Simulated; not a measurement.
# KNbO3 (P4mm): the dielectric response by several routes

Aim: the electronic dielectric constant of KNbO3 (P4mm) by perturbation theory, a sum over states and the RPA step of G0W0.

Method: linear response on LDA, plane waves, PAW.

Report form: the programs' logs are mostly left out.

## (1) The starting structure

It takes space group P4mm (No. 99, tetragonal). The conventional cell has a = 3.996 Å, b = 3.996 Å, c = 4.063 Å, α = 90.00°, β = 90.00°, γ = 90.00°. Nearest to K lie 12 O at 2.79 to 2.91 Å. Nearest to Nb lie 6 O at 1.85 to 2.21 Å. Nearest to O lie 2 Nb at 1.85 to 2.21 Å and 4 K at 2.83 Å. O has 2 Nb at 2.00 Å and 4 K at 2.79 to 2.91 Å nearest. Farther neighbours and most contacts between anions are not listed.

The cell and positions come from the Crystallography Open Database and are kept as given unless a step says otherwise. The default PAW set here is soft_2. Its files were made with PBE.

## (2) Response to a homogeneous field

ε∞ sets how strongly the crystal screens. Perturbation theory gives it with local fields and without a sum over empty bands.

This step: dielectric response by perturbation theory, LDA, plane waves, PAW.

Input file input.yaml:

```yaml
crystal:
  lattice:
    - [3.996, 0.0, 0.0]
    - [0.0, 3.996, 0.0]
    - [0.0, 0.0, 4.063]
  atoms:
    - { symbol: K, position: [0.0, 0.0, 0.018] }
    - { symbol: Nb, position: [0.5, 0.5, 0.5] }
    - { symbol: O, position: [0.5, 0.5, 0.044] }
    - { symbol: O, position: [0.5, 0.0, 0.54] }
    - { symbol: O, position: [0.0, 0.5, 0.54] }
kpoints:
  mp_grid: { grid: [6, 6, 6] }
hamiltonian:
  xc: lda
scf:
  occupations: { method: fixed }
dielectric: {}
```

Launch:

```bash
$ dft run input.yaml --threads 2 --pin off --max-ram 92160MiB --backend cuda --events-out ev --progress --plain --runs-dir out --devices 1 --max-vram 13GiB  # rebuilt from the run's record
```

It took 19 s on 1 × NVIDIA H100 80GB HBM3 (shared by 6 runs) with 2 threads of AMD EPYC 7R13 (Zen 3), shared host; peak memory 1.4 GiB.

Numbers from this step:

* stated error of ε∞: 0.019

One over ε∞ averages 0.18, somewhat under the quarter of exact exchange in PBE0.

High-frequency dielectric tensor:

```
6.14 0.00 0.00
0.00 6.14 0.00
0.00 0.00 5.00
```

Born effective charge (e), principal values of the symmetric part by kind of site:

```tsv
atom	atoms with these values	low	middle	high	mean
K1	1	1.14	1.14	1.19	1.15
Nb2	1	6.99	9.07	9.07	8.38
O3	1	-5.35	-1.54	-1.54	-2.81
O4	2	-6.92	-1.75	-1.41	-3.36
```

In full for Nb2:

```
9.07 0.00 0.00
0.00 9.07 0.00
0.00 0.00 6.99
```

## (3) Independent-particle spectrum

The independent-particle spectrum shows where the oscillator strength lies, before excitons and local fields.

This step: independent-particle optics on LDA, plane waves, PAW.

input.yaml, as its differences from that of step 2:

```diff
@@ -17,2 +17,4 @@
   occupations: { method: fixed }
-dielectric: {}
+  n_extra_bands: 44
+output:
+  optics: { e_range: [0, 25], de: 0.1, sigma: 0.2 }
```

Run time: 33 s. Hardware: 1 × NVIDIA H100 80GB HBM3 (shared by 6 runs) with 2 threads; peak memory 1.4 GiB.

Numbers from this step:

```
ε∞ without local fields (xx, yy, zz)                                   : 6.349, 6.349, 5.612
electrons in the f-sum (xx, yy, zz)                                    : 28.49, 28.49, 28.47
bands in the explicit sum (the static value is completed to all bands) : 64
```

The sum gives ε∞ = 6.35 and 5.61 without local fields.

The ε₂ has structure finer than the step of the table below, so its rows give means over 1 eV, whole bins alone (the curve runs from 0 to 25 eV). Peaks (eV: height): xx=yy 5.0: 8.90, 8.2: 4.68, 20.3: 3.01, 21.6: 4.34; zz 5.2: 9.75, 8.1: 5.82, 20.2: 3.20, 21.6: 4.10.

Independent particles, no local fields, Gaussian width 0.2 eV. ε₂ against photon energy; means over each step:

```tsv
photon energy (eV)	xx=yy	zz
1	0	0
2	0.388	5.9e-5
3	3.88	0.396
4	7.47	5.56
5	7.54	8.68
6	1.44	2.32
7	1.88	2.89
8	3.86	4.88
9	3.78	3.96
10	3.25	3.53
11	2.13	2.16
12	2.01	1.87
13	1.93	2.03
14	1.45	1.39
15	0.969	1.06
16	1.04	1.05
17	1.19	1.11
18	1.28	1.17
19	1.89	1.69
20	2.91	2.92
21	2.72	2.64
22	2.81	2.85
23	1.16	1.22
24	1.03	0.964
```

The loss function has structure finer than the step of the table below, so its rows give means over 1 eV, whole bins alone (the curve runs from 0 to 25 eV). Peaks (eV: height): xx=yy 6.0: 0.985, 14.5: 0.733, 20.8: 0.459; zz 6.0: 0.565, 11.3: 0.555, 14.0: 0.753, 15.0: 0.845, 20.8: 0.480.

Independent particles, no local fields, Gaussian width 0.2 eV. Loss function against photon energy; means over each step:

```tsv
photon energy (eV)	xx=yy	zz
1	0	0
2	0.00421	1.3e-6
3	0.0363	0.00441
4	0.0831	0.0453
5	0.122	0.0961
6	0.432	0.314
7	0.143	0.128
8	0.155	0.151
9	0.226	0.236
10	0.306	0.280
11	0.447	0.463
12	0.426	0.479
13	0.450	0.444
14	0.636	0.653
15	0.575	0.645
16	0.381	0.429
17	0.326	0.361
18	0.293	0.320
19	0.227	0.223
20	0.278	0.264
21	0.335	0.345
22	0.301	0.302
23	0.709	0.673
24	0.907	0.931
```

## (4) RPA screening from the G0W0 run

G0W0 replaces the xc potential by the self-energy, built once from these orbitals. Only a window of levels is corrected, while the sums run over the empty bands that the input names.

This step: G0W0 on LDA, plane waves, PAW.

input.yaml, the sections that differ from step 3:

```yaml
kpoints:
  mp_grid: { grid: [4, 4, 4] }
scf:
  occupations: { method: fixed }
gw:
  n_empty_bands: 513
  ecut_chi: 230.0
  qp_bands: [v2, c2]
  qp_kpoints: band_edges
  screening: { model: contour_deformation }
# crystal, hamiltonian: as in step 3
# output: removed
```

The job ended after 25 s (1 × NVIDIA H100 80GB HBM3 (shared by 6 runs) with 2 threads; peak memory 2.1 GiB; 41 s of CPU time).

This step gave:

* bands summed: 533
* RPA ε∞ on this mesh (eigenvalues): 5.024, 6.198, 6.198
* plane waves in the screening matrix: 487
* G0W0 gap on the mesh: 2.896 eV
* k of the valence top: -0.5, -0.5, -0.5
* k of the conduction bottom: 0, 0, 0
* starting gap on the mesh: 1.502 eV
* least direct G0W0 gap on the computed points: 3.785 eV

The gap on the mesh goes from 1.50 eV to 2.90 eV, a correction of +1.39 eV. Between the two edge states, bare exchange in place of the xc potential would open the gap by 10.87 eV, and correlation takes back 9.48 eV.

Mean over the mesh in bins of 0.25 1/Å. Static inverse dielectric function, diagonal against length of q+G:

```tsv
length of q+G (Å⁻¹)	static inverse dielectric function, diagonal
0.50	0.248
0.77	0.317
0.97	0.362
1.24	0.439
1.51	0.507
1.75	0.559
2.03	0.620
2.27	0.666
2.50	0.708
2.77	0.749
3.00	0.779
3.25	0.808
3.51	0.832
3.74	0.850
4.00	0.869
4.26	0.884
4.50	0.898
4.76	0.910
5.01	0.921
5.25	0.930
5.51	0.939
5.75	0.946
6.00	0.953
6.25	0.960
6.49	0.965
6.75	0.970
7.00	0.975
7.25	0.979
7.50	0.982
7.70	0.985
```

## (5) The values together

Times are wall times on 1 × NVIDIA H100 80GB HBM3 (shared by 6 runs) with 2 threads of AMD EPYC 7R13 (Zen 3), shared host, good to a factor of about two.

```tsv
method	mesh	ε∞, low	middle	high	mean	time
perturbation theory (local fields and xc kernel)	6×6×6 (response on 512 points)	5.00	6.14	6.14	5.76	19 s
sum over states (no local fields)	6×6×6	5.61	6.35	6.35	6.10	33 s
RPA with local fields, on the GW mesh	4×4×4	5.02	6.20	6.20	5.81	25 s
```

## (6) Outcome

```json
{"perturbation theory (local fields and xc kernel)": "5.00, 6.14, 6.14", "sum over states (no local fields)": "5.61, 6.35, 6.35", "RPA with local fields, on the GW mesh": "5.02, 6.20, 6.20"}
```

In words: Mean Born effective charge: K1 1.15, Nb2 8.38, O3 -2.81, O4 -3.36 e. The most distinct maxima of the ε₂ (xx=yy) lie at 5.0, 8.2, 20.3 and 21.6 eV, the highest at 5 eV. The most distinct maxima of the loss function (xx=yy) lie at 6.0, 14.5 and 20.8 eV, the highest at 6 eV. The sum without local fields gives 6.10 in the mean against 5.76 by perturbation theory; local fields lower ε∞ and the xc kernel gives part of it back, though the sum also carries the error of its own mesh. The RPA values on the 4×4×4 mesh average 1.01 times those of perturbation theory (means 5.81 and 5.76, which can hide unlike anisotropies). Without the xc kernel RPA should lie a little lower; here the means agree. LDA usually puts the gap too low, which tends to raise ε∞. Ions are clamped, so the lattice part of the static constant is not in these numbers.

[Paths, hosts, dates, memory and timing lines, banners, echoed tables and standing remarks are left out of the program output.]

[Logs are printed without paths, hosts, clocks, repeated set-up lines and the standing remarks that a program may print on its own settings, such as how far it seeks lower states.]

[Runs of the session that timed out or met a known fault of the program may be left out.]

[Cells called generated may have been cut or substituted from an entry of the Crystallography Open Database or the Materials Project.]

[Hosts, paths, dates, database ids (printed as entryN), source tags and the programs' standing remarks are cut or masked in the printed files.]
